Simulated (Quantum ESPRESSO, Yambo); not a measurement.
# AgBr (Bromargyrite): G0W0 with Yambo, start to end, part 3 of 3

Aim: the G0W0 gap of AgBr (Bromargyrite) on PBE, step by step.

Quantum ESPRESSO 7.5 and Yambo 5.3.0; PBE and many-body steps on it, plane waves. Known limits of the many-body steps: not at the basis limit; d shell near the gap, gap tends to lie low; no spin-orbit coupling; coarse k mesh.

So far. Step 3 (Bands along the symmetry lines): The gap is 0.676 eV, as in the run before at this level. Step 4 (Empty states on the mesh, 4×4×4 mesh, 127 bands): On this mesh the gap is 0.676 eV.

## 6. Screening and self-energy, 4×4×4 mesh, 127 bands, screening to 197.3 eV

G0W0 replaces the xc potential by the self-energy, built once from these orbitals. Only a window of levels is corrected, while the sums run over the empty bands that the input names.

This step: G0W0 on PBE, plane waves, norm-conserving pseudopotentials.

Input file gw1.in:

```
HF_and_locXC
gw0
dyson
ppa
em1d
rim_cut
RandQpts= 1000000
RandGvec= 1 RL
EXXRLvcs= 76 Ry
VXCRLvcs= 304 Ry
Chimod= "HARTREE"
% BndsRnXp
 1 | 127 |
%
NGsBlkXp= 14.5 Ry
% LongDrXp
 1 | 1 | 1 |
%
% GbndRnge
 1 | 127 |
%
DysSolver= "n"
ExtendOut
PPAPntXp= 27.21138 eV
% QPkrange
 3 | 3 | 17 | 20 |
 1 | 1 | 17 | 20 |
%
```

Started as:

```
$ OMP_NUM_THREADS=1 mpirun -n 4 yambo -F gw1.in -J gw1 -C gw1 > gw1.log
```

The log of the run:

```text
 Yambo, version 5.3.0

 [02] CORE Variables Setup
 =========================

  [... cell, symmetries and grids as in the set-up ...]

  [02.05] Energies & Occupations
  ==============================

  [X] === General ===
  [X] Electronic Temperature                        :  0.000000  0.000000 [eV K]
  [X] Bosonic    Temperature                        :  0.000000  0.000000 [eV K]
  [X] Finite Temperature mode                       : no
  [X] El. density                                   :  0.74786E+24 [cm-3]
  [X] Fermi Level                                   :  9.392987 [eV]

  [X] === Gaps and Widths ===
  [X] Conduction Band Min                           :  0.676466 [eV]
  [X] Valence Band Max                              :  0.000000 [eV]
  [X] Filled Bands                                  :  18
  [X] Empty Bands                                   :   19  127
  [X] Direct Gap                                    :  2.544364 [eV]
  [X] Direct Gap localized at k                     :  1
  [X] Indirect Gap                                  :  0.676466 [eV]
  [X] Indirect Gap between kpts                     :  3  1
  [X] Last valence band width                       :  2.238986 [eV]
  [X] 1st conduction band width                     :  4.251732 [eV]

 [03] Transferred momenta grid and indexing
 ==========================================

 IBZ Q-points                                      :   8
 BZ  Q-points                                      :   64

 K/Q-points units:
 rlu = crystal or reduced units; cc = cartesian coordinates; iku = interal k-units

 Q [1]          [rlu]:  0.000000  0.000000  0.000000
 Q [2]          [rlu]:  0.87369E-17  0.87369E-17  0.25000
 Q [3]          [rlu]: -0.17474E-16 -0.17474E-16 -0.50000
 Q [4]          [rlu]: -0.27823E-16  0.25000      0.25000
 Q [5]          [rlu]: -0.58773E-17  0.25000      0.50000
 Q [6]          [rlu]: -0.17474E-16  0.25000     -0.25000
 Q [7]          [rlu]:  0.55646E-16 -0.50000     -0.50000
 Q [8]          [rlu]:  0.250000 -0.500000 -0.250000

 [04] Coloumb potential Random Integration (RIM)
 ===============================================

  [04.01] RIM initialization
  ==========================

  * Diagonal components only detected *

  8 x (sBL volume)        :  0.095449 [a.u.]
  sBZ random points       :  1000000
  Points outside the sBZ  :   7987327
  RL volume               :  0.763589 [a.u.]
  Integrated volume       :  0.764801 [a.u.]

  [04.02] RIM integrals
  =====================

  Gamma point sphere radius             :  0.082897 [a.u.]
  Points outside the sphere             :   799513
  [Int_sBZ(q=0) 1/q^2]*(Vol_sBZ)^(-1/3) =:  7.764325
                                 should be <:  7.795600

  Summary of Coulomb integrals for non-metallic bands |Q|[au] RIM/Bare

  Q [1] 0.100000E-4 0.995988 * Q [2] 0.249326 1.066027
  Q [4] 0.287897 1.065367 * Q [6] 0.407147 1.027704
  Q [5] 0.477423 1.020621 * Q [3] 0.498652 1.018189
  Q [7] 0.575793 1.014680 * Q [8] 0.643756 1.011664

 [05] Dipoles
 ============

  [05.01] Setup: observables and procedures
  =========================================

 [06] Dynamic Dielectric Matrix (PPA)
 ====================================

 [WR./gw1//ndb.pp]---------------------------------------------------------------
  Brillouin Zone Q/K grids (IBZ/BZ)                :    8   64    8   64
  RL vectors                                       :   4477 [WF]
  Coulomb cutoff potential                         : none
  Electronic Temperature                           :  0.000000 [K]
  Bosonic    Temperature                           :  0.000000 [K]
  PPA    diel. fun.  energies                      : Perdew, Burke & Ernzerhof(X)+Perdew, Burke & Ernzerhof(C)
  wavefunctions                                    : Perdew, Burke & Ernzerhof(X)+Perdew, Burke & Ernzerhof(C)
  Global Gauge                                     : length
  X matrix size                                    :  307
  X band range                                     :    1  127
  X e/h energy range                               : -1.000000 -1.000000 [eV]
  X Time ordering                                  : R
  X Hxc Kernel                                     : HARTREE
  X Drude frequency                                :  0.000000  0.000000
  X poles                                          :  100.0000 [o/o]
  RL vectors in the sum                            :   4477
  [r,Vnl] included                                 : yes
  Field direction                                  :  0.577350E-5  0.577350E-5  0.577350E-5
  BZ energy Double Grid                            : no
  BZ energy DbGd points                            : 0
  BZ Q point size factor                           : -1.000000
  X Optical Averaged directions                    : none

 [07] Local Exchange-Correlation + Non-Local Fock
 ================================================

 [VXC] Plane waves :  29123
 [EXS] Plane waves :   3719

 QP @ state[ 1 ] K range:  1  1
 QP @ state[ 1 ] b range:  17  20
 QP @ state[ 2 ] K range:  3  3
 QP @ state[ 2 ] b range:  17  20

 [xc] Functional : Perdew, Burke & Ernzerhof(X)+Perdew, Burke & Ernzerhof(C)
 [xc] LIBXC used to calculate xc functional
  PP Number of Atomic Species                      :  2
  NLCC RL compoments                               :  29123
  PP Number of Atomic Species                      :  2
  NLCC RL compoments                               :  29123

 [xc] E_xc :  -26.50061 [Ha]
      E_xc :  -53.00121 [Ry]

  Local XC kind (lXC) : Perdew, Burke & Ernzerhof(X)+Perdew, Burke & Ernzerhof(C)
  Non-Local XC kind (nlXC) : Hartree-Fock

  Corrections @ K [1] :  [eV]
 <17|nlXC|17> = -19.81461 -0.54287E-17 <17|lXC|17> = -14.89958 -0.18882E-15
 <18|nlXC|18> = -19.81457  0.13503E-17 <18|lXC|18> = -14.89959  0.000000
 <19|nlXC|19> = -7.855292 -0.16443E-17 <19|lXC|19> = -11.58100  0.000000
 <20|nlXC|20> = -6.470909 -0.14226E-17 <20|lXC|20> = -11.58768  0.000000

  Corrections @ K [3] :  [eV]
 <17|nlXC|17> = -26.08887 -0.98897E-17 <17|lXC|17> = -20.90963  0.000000
 <18|nlXC|18> = -26.08886  0.21020E-17 <18|lXC|18> = -20.90963  0.000000
 <19|nlXC|19> = -5.381686  0.20594E-17 <19|lXC|19> = -9.309766 -0.18882E-15
 <20|nlXC|20> = -9.470412  0.25197E-17 <20|lXC|20> = -14.51292  0.11801E-15

 [08] Dyson equation: Newton solver
 ==================================

  [08.01] G0W0 (W PPA)
  ====================

  [  GW  ] Bands range     :    1  127
  [GW/PPA] G damping       :  0.100000 [eV]

  QP @ state[ 1 ] K range:  1  1
  QP @ state[ 1 ] b range:  17  20
  QP @ state[ 2 ] K range:  3  3
  QP @ state[ 2 ] b range:  17  20

   Sc/G bands                                       :    1  127
   Sc/G damping                                     :  0.100000 ev
   Sc bands terminator                              : no
   Sx RL components                                 :   3719

   QP @ state[ 1 ] K range                          :  1  1
   QP @ state[ 1 ] b range                          :  17  20
   QP @ state[ 2 ] K range                          :  3  3
   QP @ state[ 2 ] b range                          :  17  20
   GF energies kind                                 : Perdew, Burke & Ernzerhof(X)+Perdew, Burke & Ernzerhof(C)
   GF WF`s kind                                     : Perdew, Burke & Ernzerhof(X)+Perdew, Burke & Ernzerhof(C)
   Xs energies kind                                 : Perdew, Burke & Ernzerhof(X)+Perdew, Burke & Ernzerhof(C)
   Xs WF`s kind                                     : Perdew, Burke & Ernzerhof(X)+Perdew, Burke & Ernzerhof(C)

 [11] Game Over & Game summary
```

Numbers from this step:

- G0W0 gap on the points computed: 2.041 eV
- starting gap on the mesh: 0.6765 eV
- k of the valence top: 0, 0, -0.5
- k of the conduction bottom: 0, 0, 0
- least direct G0W0 gap on the computed points: 4.431 eV
- Z at the valence top: 0.8021
- Z at the conduction bottom: 0.8283

The gap on the mesh goes from 0.68 eV to 2.04 eV, a correction of +1.36 eV.

Limits: finite bands, cutoff and mesh; d shell near the gap, gap tends to lie low; no spin-orbit coupling; coarse k mesh. v1 is the top filled band, c1 the lowest empty one. Levels before and after the correction, in eV, zero at the valence-band top of each column:

|  | conduction bottom | valence top |
| --- | --- | --- |
| Kohn-Sham | 0.68 | 0.00 |
| G0W0 | 2.04 | 0.00 |

|  | level | energy (eV) |
| --- | --- | --- |
| Kohn-Sham | Γ v2-v1 | -1.868 |
| Kohn-Sham | Γ c1 | 0.676 |
| Kohn-Sham | Γ c2 | 9.933 |
| Kohn-Sham | (0 0 -0.5) v2-v1 | 0.000 |
| Kohn-Sham | (0 0 -0.5) c1 | 3.790 |
| Kohn-Sham | (0 0 -0.5) c2 | 6.489 |
| G0W0 | Γ v2-v1 | -2.391 |
| G0W0 | Γ c1 | 2.041 |
| G0W0 | Γ c2 | 11.863 |
| G0W0 | (0 0 -0.5) v2-v1 | 0.000 |
| G0W0 | (0 0 -0.5) c1 | 5.138 |
| G0W0 | (0 0 -0.5) c2 | 7.974 |

## 7. Where the time went

Times are wall times on the hardware named with each run, good to a factor of about two.

| step | time | memory (GiB) |
| --- | --- | --- |
| ground state | 12 s | 0.3 |
| bands along the symmetry lines | 8.8 s | 0.26 |
| empty states on the mesh | 11 s | 0.39 |

## 8. What came out

```
PBE gap              : 0.68 eV, indirect
G0W0 gap on the mesh : 2.04 eV
GW settings          : 4×4×4 mesh, 127 bands, screening to 197.3 eV, Godby-Needs plasmon pole
known limits         : not at the basis limit; d shell near the gap, gap tends to lie low; no spin-orbit coupling; coarse k mesh
```

What this shows: G0W0 moves the gap on the mesh from 0.68 eV to 2.04 eV (+1.36 eV), with Z of 0.80 and 0.83 at the edges. Only 2 of the mesh's irreducible points were corrected, so a valley elsewhere could overtake. The dearest step here is «screening and self-energy». Bands and cutoff are finite, so the gap is not at the basis limit. The miss can reach some tenths of an eV and take either sign; the mesh is an error of its own. In the G0W0 run levels were corrected at 2 k points alone, so a gap called «on the mesh» is the least over those, and an edge elsewhere would be missed. The 4×4×4 mesh is coarse for this cell, which bears on the long-range parts of exchange and screening. A d shell, filled or nearly so, lies near the gap. One-shot GW converges very slowly in bands there, not always from below, and on a semilocal start the gap tends to come out low; starts rich in exact exchange can overshoot instead. The many-body steps are scalar-relativistic: spin-orbit coupling is not in them.

[Paths, hosts, dates, memory and timing lines, banners, echoed tables and standing remarks are left out of the program output.]

[Logs are printed without paths, hosts, clocks, repeated set-up lines and the standing remarks that a program may print on its own settings, such as how far it seeks lower states.]

[Runs of the session that timed out or met a known fault of the program may be left out.]

[Hosts, paths, dates, database ids (printed as entryN), source tags and the programs' standing remarks are cut or masked in the printed files.]
